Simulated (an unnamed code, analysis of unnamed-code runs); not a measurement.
# V_Cl (0) in a 48-atom cell of SrCl2 (Fm-3m), part 2 of 2

Wanted: the geometry of V_Cl at charge 0 in SrCl2 (Fm-3m), and the states that it brings. We take a cell of 48 host atoms with 1 Cl taken out.

unnamed code; plane-wave PAW DFT, LDA; relaxation and single points of a defect supercell.

So far: Starting point; Relaxation, LDA.

## Step 3: Levels and charges at this geometry

Level of this step: plane-wave PAW DFT, LDA; single point of a neutral defect supercell on the structure relaxed with LDA (unnamed code).

This run also reports how far each state near the gap is spread, and the spin density at the nuclei.

q0_M1.point/input.yaml reads:

```yaml
crystal:
  checkpoint: "../q0_M1.relax_smeared.run"
  host: checkpoint
basis:
  ecutwfc: 340
  xc_grid: 2
hamiltonian:
  xc: lda
kpoints:
  mp_grid: { grid: [1, 1, 1] }
magnetization:
  spin_polarized: true
  initial_magnetization: 1
  spin_locking: { lock_magnetization: hard }
scf:
  occupations: { method: fermi_dirac, width: 0.01 }
  max_iter: 60
output:
  forces: true
  eigenvalues: true
  charged_corrections:
    epsilon: 3.02
    static_epsilon: 7.8
    defect_position: [0.5, 0.5, 0.25]
  eigenstates: { localisation: true }
  populations: true
  efg: {}
  band_densities: [{ bands: [v1, v1] }, { bands: [c1, c1] }]
  write_density: true
  write_potential: true
  volumetric_format: npy
checkpoint:
  write: "../q0_M1.point.run"
  compress: false
  write_wavefunctions: false
  write_every: 100000
```

Command:

```sh
$ dft run input.yaml --threads 4 --pin off --max-ram 7536MiB --backend cpu --events-out ev --progress --plain --runs-dir out
```

Numbers of over 12 decimals in the logs are rounded to 6 here.

Log:

```text
[...]
crystal.checkpoint: the structure is that of <dir>, a `relax` run, at its step 4: its result, under lda at a charge of 0 e; 47 atoms read, 0 with a starting moment; no density is read with it (checkpoint.read); crystal.structure_sha256 for this input is
Sr: output.efg is read without spin–orbit coupling, which moves field gradients at and beside such atoms by some per cent and up to a factor of two; PAW files take it under magnetization.noncollinear and magnetization.spin_orbit
[...]
Crystal: 47 atoms, lattice volume = 1258.792 Å³
Basis set: ecut = 340 eV, 17957 PW (Γ), exchange–correlation on 144×144×144 points (8 copies of the dense FFT grid, shifted against one another)
Bands: 236, of which v1, the nominal top of the filled ones, is band 189 counted from 1 (188 counted from 0)
Symmetry: 1 space group operations
[...]
k-points: 1
[...]
Starting moments: Σ|m| = 1 μB on 47 of 47 sites
[...]
SCF iter   1: F=—  HF=-87614.414913 eV  |F-HF|=—  |Δ(HF+E_count)|=         —  Δρ=2.30e-2 (↑2.30e-2 ↓2.29e-2)  dr2=5.28e1  dr2_m=2.88e-2  M=1.000 μB ∫|m|=1.019 μB  β_m=0.30  ethr=3.10e-3  ⟨swp⟩=12.0  Hψ=3010  notcnv=0  defer=8
[...]
SCF iter  10: F=-87592.692678 eV  HF=-87592.692678 eV  |F-HF|=1.06e-9  |Δ(HF+E_count)|=   1.44e-8  Δρ=2.22e-7 (↑2.21e-7 ↓2.22e-7)  dr2=3.10e-9  dr2_m=1.35e-11  M=1.000 μB ∫|m|=1.025 μB  ethr=8.41e-12  ⟨swp⟩=8.0  Hψ=2580  notcnv=0
SCF 1 converged in 10 iterations: F = -87592.692678 eV  dr2 = 3.10e-9
[...]
SCF converged after 10 iterations
Stability checked in part: among states of this total moment the steps that led to this state did not find it unstable. No probe was made; neither looks for a lower state of another moment (fixed_total_moment; see scf.lower_state_search)
Magnetization: 1.0000 μB (189.0000 up, 188.0000 down)
Absolute magnetization: 1.0248 μB (∫|ρ↑−ρ↓|, with the PAW one-centre terms)
[...]
Per-site moments (μB) at R_I (Å): [(0.00144685, 1.211590), (0.00145618, 1.211328), (0.00144988, 1.211572), [... 44 left out ...]
Free energy (F): -87592.692678 eV
[...]
Internal energy: -87592.692678 eV  (E = F + TS)
E sigma→0 (E₀):  -87592.692678 eV
Fermi energy:    7.851090 (↑ 8.072538, ↓ 5.772377) eV
[...]
--- Forces (eV/Å), atoms counted from 1 ---
  atom   1  Sr    -0.00053928     0.00085788    -0.00038322
  atom   2  Sr     0.00004024    -0.00079226    -0.00308237
  [... 4 atoms left out ...]
  atom   7  Sr     0.00034196     0.00104587    -0.00141468
  [... 2 atoms left out ...]
  atom  10  Sr     0.00134915    -0.00056353    -0.00121898
  atom  11  Sr    -0.00083156    -0.00112635     0.00099437
  [... 4 atoms left out ...]
  atom  16  Sr     0.00212221    -0.00129167    -0.00175918
  [... 20 atoms left out ...]
  atom  37  Cl    -0.00129007    -0.00197402    -0.00313821
  atom  38  Cl    -0.00015371    -0.00173621     0.00079194
  [... 2 atoms left out ...]
  atom  41  Cl     0.00104309     0.00165720     0.00095578
  [... 1 atom left out ...]
  atom  43  Cl     0.00229169    -0.00193010    -0.00274773
  [... 2 atoms left out ...]
  atom  46  Cl    -0.00089114     0.00348599     0.00142869
  atom  47  Cl    -0.00158375    -0.00172991    -0.00171589
  max |Σ_I F_I| component: 2.45e-6 eV/Å
--- PAW observables at the nuclei: V_zz in 10²¹ V/m², potentials from the cell's mean, atoms counted from 1 ---
  [... 12 lines on atoms farther from the defect left out ...]
  atom   7  Sr V_zz =    +2.544269   η = 0.0040   by run symmetry: allowed
            electrostatic potential = -5506.585933 V   contact ρ = 399264.417964 e/Å³   contact ρ_s (e/Å³): all electrons +1.336899, valence +1.323369
  [... 4 lines on atoms farther from the defect left out ...]
  atom  10  Sr V_zz =    +2.531202   η = 0.0057   by run symmetry: allowed
[...]
atom  11  Sr V_zz =    +2.533210   η = 0.0079   by run symmetry: allowed
[...]
atom  16  Sr V_zz =    +2.525900   η = 0.0084   by run symmetry: allowed
[...]
atom  37  Cl V_zz =    +1.244114   η = 0.0313   by run symmetry: allowed
[...]
atom  38  Cl V_zz =    +1.251563   η = 0.0283   by run symmetry: allowed
[...]
atom  41  Cl V_zz =    +1.240134   η = 0.0279   by run symmetry: allowed
[...]
atom  43  Cl V_zz =    +1.247596   η = 0.0303   by run symmetry: allowed
[...]
atom  46  Cl V_zz =    +1.242229   η = 0.0319   by run symmetry: allowed
[...]
atom  47  Cl V_zz =    +1.237825   η = 0.0307   by run symmetry: allowed
[...]
--- Band table (eV) ---
[...]
--- Löwdin populations: 47 sites ---
  site symbol       q [e]    m [muB]
     0     Sr      8.3778     0.0043
     1     Sr      8.3778     0.0043
  [... 4 atoms left out ...]
     6     Sr      8.4655     0.1194
  [... 2 atoms left out ...]
     9     Sr      8.4653     0.1191
    10     Sr      8.4662     0.1202
  [... 4 atoms left out ...]
    15     Sr      8.4654     0.1192
  [... 20 atoms left out ...]
    36     Cl      7.7024     0.0089
    37     Cl      7.7024     0.0090
  [... 2 atoms left out ...]
    40     Cl      7.7024     0.0090
  [... 1 atom left out ...]
    42     Cl      7.7024     0.0089
  [... 2 atoms left out ...]
    45     Cl      7.7024     0.0089
    46     Cl      7.7024     0.0090
  spilling = 0.010143 (of n_electrons = 377.000000)
--- Band densities, each state counted as filled ---
  window                                       electrons  max residual (eV)  cut levels
  bands: [v1, v1]                    1.000000 + 1.000000             3.4e-4           0
  bands: [c1, c1]                    1.000000 + 1.000000             2.0e-4           2
```

Elapsed: 14 s, on 4 threads of Intel Xeon Platinum 8488C (Sapphire Rapids), shared host; peak memory 1.5 GiB; 51 s of CPU time.

The column dr2 measures how far the density is from self-consistency, as an energy; F and HF (Harris–Foulkes) agree once it is small.

From eigenstates.tsv, first k-point; energies on the run's zero. The participation number counts the atoms that a state is spread over, of 47; bands count from 0.

| spin | band | energy (eV) | occupation | participation | largest share on | share |
| --- | --- | --- | --- | --- | --- | --- |
| down | 182 | 3.164 | 1.00 | 13.3 | Cl31 | 0.11 |
| down | 183 | 3.164 | 1.00 | 15.2 | Cl27 | 0.10 |
| down | 184 | 3.165 | 1.00 | 15.1 | Cl23 | 0.11 |
| down | 185 | 3.424 | 1.00 | 30.4 | Cl39 | 0.04 |
| down | 186 | 3.424 | 1.00 | 31.0 | Cl44 | 0.04 |
| down | 187 | 3.424 | 1.00 | 31.0 | Cl44 | 0.04 |
| down | 188 | 8.110 | 0.00 | 19.0 | Sr11 | 0.09 |
| down | 189 | 8.588 | 0.00 | 43.6 | Sr1 | 0.03 |
| down | 190 | 8.588 | 0.00 | 43.9 | Sr3 | 0.04 |
| down | 191 | 8.588 | 0.00 | 43.8 | Sr5 | 0.03 |
| down | 192 | 8.997 | 0.00 | 39.3 | Sr11 | 0.05 |
| up | 183 | 3.162 | 1.00 | 15.0 | Cl27 | 0.10 |
| up | 184 | 3.162 | 1.00 | 15.0 | Cl23 | 0.11 |
| up | 185 | 3.421 | 1.00 | 30.4 | Cl39 | 0.04 |
| up | 186 | 3.421 | 1.00 | 31.0 | Cl44 | 0.04 |
| up | 187 | 3.421 | 1.00 | 30.9 | Cl44 | 0.04 |
| up | 188 | 7.592 | 1.00 | 12.5 | Sr11 | 0.12 |
| up | 189 | 8.564 | 0.00 | 43.8 | Sr11 | 0.04 |
| up | 190 | 8.564 | 0.00 | 44.0 | Sr11 | 0.04 |
| up | 191 | 8.564 | 0.00 | 43.7 | Sr7 | 0.03 |
| up | 192 | 8.882 | 0.00 | 44.6 | Sr11 | 0.03 |
| up | 193 | 9.258 | 0.00 | 37.5 | Sr14 | 0.04 |

Under LDA at the zone centre alone, the highest filled state is spin up, spread over 13 of 47 atoms, and the lowest empty one, 0.52 eV above it, is spin down, spread over 19 of 47 atoms.

Löwdin populations of the atoms near the centre, and their excess over far atoms of the same element, which can also hold differences between inequivalent host sites (the log counts sites from 0):

| atom | distance from the centre (Å) | electrons | excess |
| --- | --- | --- | --- |
| Sr16 | 2.97 | 8.465 | 0.088 |
| Sr10 | 2.97 | 8.465 | 0.088 |
| Sr11 | 2.97 | 8.466 | 0.088 |
| Sr7 | 2.98 | 8.465 | 0.088 |
| Cl46 | 3.32 | 7.702 | 0.001 |
| Cl41 | 3.33 | 7.702 | 0.001 |
| Cl47 | 3.33 | 7.702 | 0.001 |
| Cl37 | 3.33 | 7.702 | 0.001 |

The atoms' spheres hold 0.18 of the 1 μB, none over 0.03 μB.

Contact couplings A = (2/3) μ0 ge μB gN μN ρs / (2S h), for each element's most abundant magnetic isotope:

| atom | isotope | distance from the centre (Å) | contact spin density (e/Å³) | A (MHz) |
| --- | --- | --- | --- | --- |
| Cl38 | 35Cl | 3.34 | 0.607 | 39.4 |
| Cl46 | 35Cl | 3.32 | 0.606 | 39.4 |
| Cl41 | 35Cl | 3.33 | 0.606 | 39.4 |
| Cl47 | 35Cl | 3.33 | 0.606 | 39.4 |
| Cl37 | 35Cl | 3.33 | 0.605 | 39.3 |
| Cl43 | 35Cl | 3.33 | 0.605 | 39.3 |
| Sr11 | 87Sr | 2.97 | 1.35 | -38.9 |
| Sr7 | 87Sr | 2.98 | 1.34 | -38.5 |
| Sr16 | 87Sr | 2.97 | 1.33 | -38.4 |
| Sr10 | 87Sr | 2.97 | 1.33 | -38.3 |

Spin density in the ac plane at fractional y = 0.500, through the centre, with atoms of Sr and Cl within 0.45 Å of it.

Values in units of 1e-2 e/Å³, 13 rows by 16 columns, each cell a mean:
```
0.0 0.1 0.2 0.1 0.1 0.1 0.1 0.4 0.6 0.1 0.0 0.0 0.0 0.0 0.0 0.0
0.0 0.1 0.2 0.1 0.0 0.0 0.1 0.4 0.3 0.0 0.0 0.0 0.0 0.0 0.0 0.0
0.0 0.0 0.1 0.0 0.0 0.0 0.0 0.1 0.1 0.0 0.0 0.0 0.0 0.0 0.0 0.0
0.0 0.0 0.0 0.0 0.0 0.0 0.0 0.0 0.0 0.0 0.0 0.0 0.0 0.0 0.0 0.0
0.0 0.0 0.0 0.0 0.0 0.0 0.0 0.0 0.1 0.1 0.0 0.0 0.1 0.2 0.1 0.0
0.0 0.0 0.0 0.0 0.0 0.0 0.0 0.1 0.1 0.1 0.0 0.0 0.1 0.2 0.1 0.0
0.0 0.0 0.0 0.0 0.0 0.0 0.1 0.2 0.3 0.2 0.1 0.4 0.1 0.0 0.1 0.0
0.0 0.0 0.0 0.0 0.0 0.0 0.3 0.6 0.9 0.8 0.3 0.2 0.1 0.0 0.0 0.0
0.0 0.0 0.1 0.1 0.1 0.2 1.2 1.9 2.3 2.0 1.0 0.3 0.1 0.1 0.1 0.0
0.1 0.1 0.6 0.6 0.3 1.1 2.5 3.0 3.1 2.3 1.1 0.4 0.2 0.1 0.1 0.0
0.1 0.1 0.3 0.2 0.2 1.2 2.2 2.8 2.7 1.6 0.6 0.2 0.1 0.1 0.0 0.0
0.0 0.0 0.0 0.0 0.1 0.3 1.1 1.8 1.6 0.5 0.1 0.0 0.0 0.0 0.0 0.0
0.0 0.0 0.0 0.1 0.6 0.2 0.2 0.3 0.3 0.1 0.0 0.0 0.0 0.0 0.0 0.0
```
Columns run along a (11.8 Å), rows up along c (11.8 Å). Atoms in or near the plane, at fractional coordinates: Sr at (0.00, 0.50), Sr at (0.25, 0.25), Sr at (0.50, 0.00), Sr at (0.75, 0.75), Cl at (0.00, 0.75), Cl at (0.25, 0.50), Cl at (0.75, 0.00), Cl at (0.00, 0.25), Cl at (0.25, 0.00), Cl at (0.50, 0.75), Cl at (0.74, 0.49).

Valence density in the ac plane at fractional y = 0.500, through the centre, with atoms of Sr and Cl within 0.45 Å of it. It is the smooth field of the valence electrons, not physical close to the nuclei.

Ten even steps from '0' (0.0 e/Å³) to '9' (2.5 e/Å³), each cell a mean:
```
000001465531015999510136454100000
000001233200003553100024431000000
000000000000000000000001100000000
111000000000000011100000111000000
553100000000001355420002686300024
264100000000003634620028889400255
552000000000014645410149996201255
310000000000012442100024531000134
000000000000000100000000000000001
111000001110000000000000111000001
874100135531000000000002454200025
795101452551000000000026446300279
972002554630000000000146454100389
410001343200000000000124431000145
000000010000000000000001100000000
111000001110000000000000000000001
553100157841000000000000000000024
264101697961000000000000000000254
552002799830000000000000000000365
310001354200000000000000000000134
000000000000000000000000000000000
000000011211000011100000111100000
000000145642001367620002455200000
000001352452003989820026436300000
```
Columns run along a (11.8 Å), rows up along c (11.8 Å). Atoms in or near the plane, at fractional coordinates: Sr at (0.00, 0.50), Sr at (0.25, 0.25), Sr at (0.50, 0.00), Sr at (0.75, 0.75), Cl at (0.00, 0.75), Cl at (0.25, 0.50), Cl at (0.75, 0.00), Cl at (0.00, 0.25), Cl at (0.25, 0.00), Cl at (0.50, 0.75), Cl at (0.74, 0.49).

Electrostatic potential energy in the ac plane at fractional y = 0.500, through the centre, with atoms of Sr and Cl within 0.45 Å of it. With pseudopotentials it is smooth inside the atoms' cores, unlike the true potential.

Ten even steps from '0' (-79 eV) to '9' (10 eV), each cell a mean:
```
999999744589985000589984346999999
999999878999987556899987789999999
999999999999999899999999999999999
999999999999999999999999888899999
568999999999999865799997423789997
347999999999998533589972000689963
468999999999997434799861004899853
899999999999998778999875568999987
999999999999999999999998899999999
888999999999999999999999999999998
236899976579999999999998767899975
005899743369999999999985335899830
037998643589999999999974346998710
689999877899999999999987789999865
999999999999999999999999999999988
999999998889999999999999999999999
568999852258999999999999999999987
347998400048999999999999999999963
468997300278999999999999999999853
899998655799999999999999999999987
999999989999999999999999999999999
999999999899999988889999999999999
999999975568998632479998656899999
999999743358986100179985334899999
```
Columns run along a (11.8 Å; values clipped at the 3rd and 97th percentile), rows up along c (11.8 Å). Atoms in or near the plane, at fractional coordinates: Sr at (0.00, 0.50), Sr at (0.25, 0.25), Sr at (0.50, 0.00), Sr at (0.75, 0.75), Cl at (0.00, 0.75), Cl at (0.25, 0.50), Cl at (0.75, 0.00), Cl at (0.00, 0.25), Cl at (0.25, 0.00), Cl at (0.50, 0.75), Cl at (0.74, 0.49).

From the caveats of place-levels on the LDA run of this state at the zone centre alone, each cut to its opening words:

- charge 0 (1 μB): its only k-point is the zone centre, where a defect's energies can be off by tenths of an eV or more

## Step 4: What came out

```yaml
charge: 0
total_moment: 1.00 μB, locked in the input
energy_gained_in_the_first_finished_relaxation_of_this_state_as_set_up: 0.25 eV, from the randomly displaced start
largest_displacement_from_the_ideal_sites: 0.07 Å
atoms_nearest_to_the_centre: Sr 2.97, Sr 2.97, Sr 2.97, Sr 2.98, Cl 3.32, Cl 3.33, Cl 3.33, Cl 3.33, Cl 3.33, Cl 3.34 Å
highest_filled_state_at_the_first_k_point: spin up, spread over 13 of 47 atoms
lowest_empty_state_at_the_first_k_point: 0.52 eV above it, spin down, spread over 19 of 47 atoms
largest_contact_hyperfine_coupling: 39 MHz (35Cl, Cl38)
```

At charge 0 the cell relaxes by 0.25 eV from its start (a figure that depends in part on that start) in its first finished relaxation; after the last one (LDA) atoms stand up to 0.07 Å from the ideal sites; at the first k-point the highest filled state is spread over 13 of 47 atoms and the lowest empty one lies 0.52 eV above it. place-levels (LDA) holds charge 0 at 1 μB. The energy fell by 0.249 eV from the randomly displaced start; against the sites as typed, Cl46 ends farthest off, by 0.07 Å, once the mean shift is taken out. Keep in mind: sampling at the zone centre alone can move energies of charged and open-shell states by tenths of an eV or more in cells of this size; LDA makes the gap too small and tends to spread out bound carriers.

[Logs are printed without paths, hosts, clocks, repeated set-up lines and the standing remarks that a program may print on its own settings, such as how far it seeks lower states.]

[Hosts, paths, dates, database ids (printed as entryN), source tags and the programs' standing remarks are cut or masked in the printed files.]

[A defect's name tells the site on which it was built; relaxed atoms can leave that site.]

[For some hosts the program warned that the k-mesh of the response run may be too coarse for force constants and the static dielectric constant; such warnings are not shown here.]
